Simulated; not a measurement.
Records of electronic-structure calculations.

## TaN (P-6m2): relaxing the cell for a phonon run

The structure is hexagonal, space group P-6m2 (No. 187). The conventional cell has a = 2.936 Å, b = 2.936 Å, c = 2.885 Å, α = 90.00°, β = 90.00°, γ = 120.00°. Nearest to Ta lie 6 N at 2.23 Å. Nearest to N lie 6 Ta at 2.23 Å. Farther neighbours and most contacts between anions are not listed.

| Property | Result |
| --- | --- |
| method | DFT r2SCAN, scalar-relativistic, plane waves, PAW |
| program | unnamed code |
| settings of one run | cutoff 500 eV, 15×15×16 k-mesh, Methfessel-Paxton occupations, smearing width 0.15 eV |
| cost | 3 runs, 27 s in all on 4 threads of Arm Neoverse V2, shared host (the runs of this entry) |
| notes | Spin-orbit coupling is left out, which can matter for the heavy elements here. |
| space group after relaxation (within 0.01 Å) | P-6m2 |
| lattice constant a | 2.936 Å |
| lattice constant b | 2.936 Å |
| lattice constant c | 2.885 Å |
| volume per atom | 10.8 Å³ |

The forces vanish by symmetry and the pressure is -0.002 GPa, within the tolerances set. The cell now holds 10.77 Å³/atom. The relaxation keeps the symmetry of its start, so it says nothing on stability against lower symmetry.

[Hosts, paths, dates, database ids (printed as entryN), source tags and the programs' standing remarks are cut or masked in the printed files.]
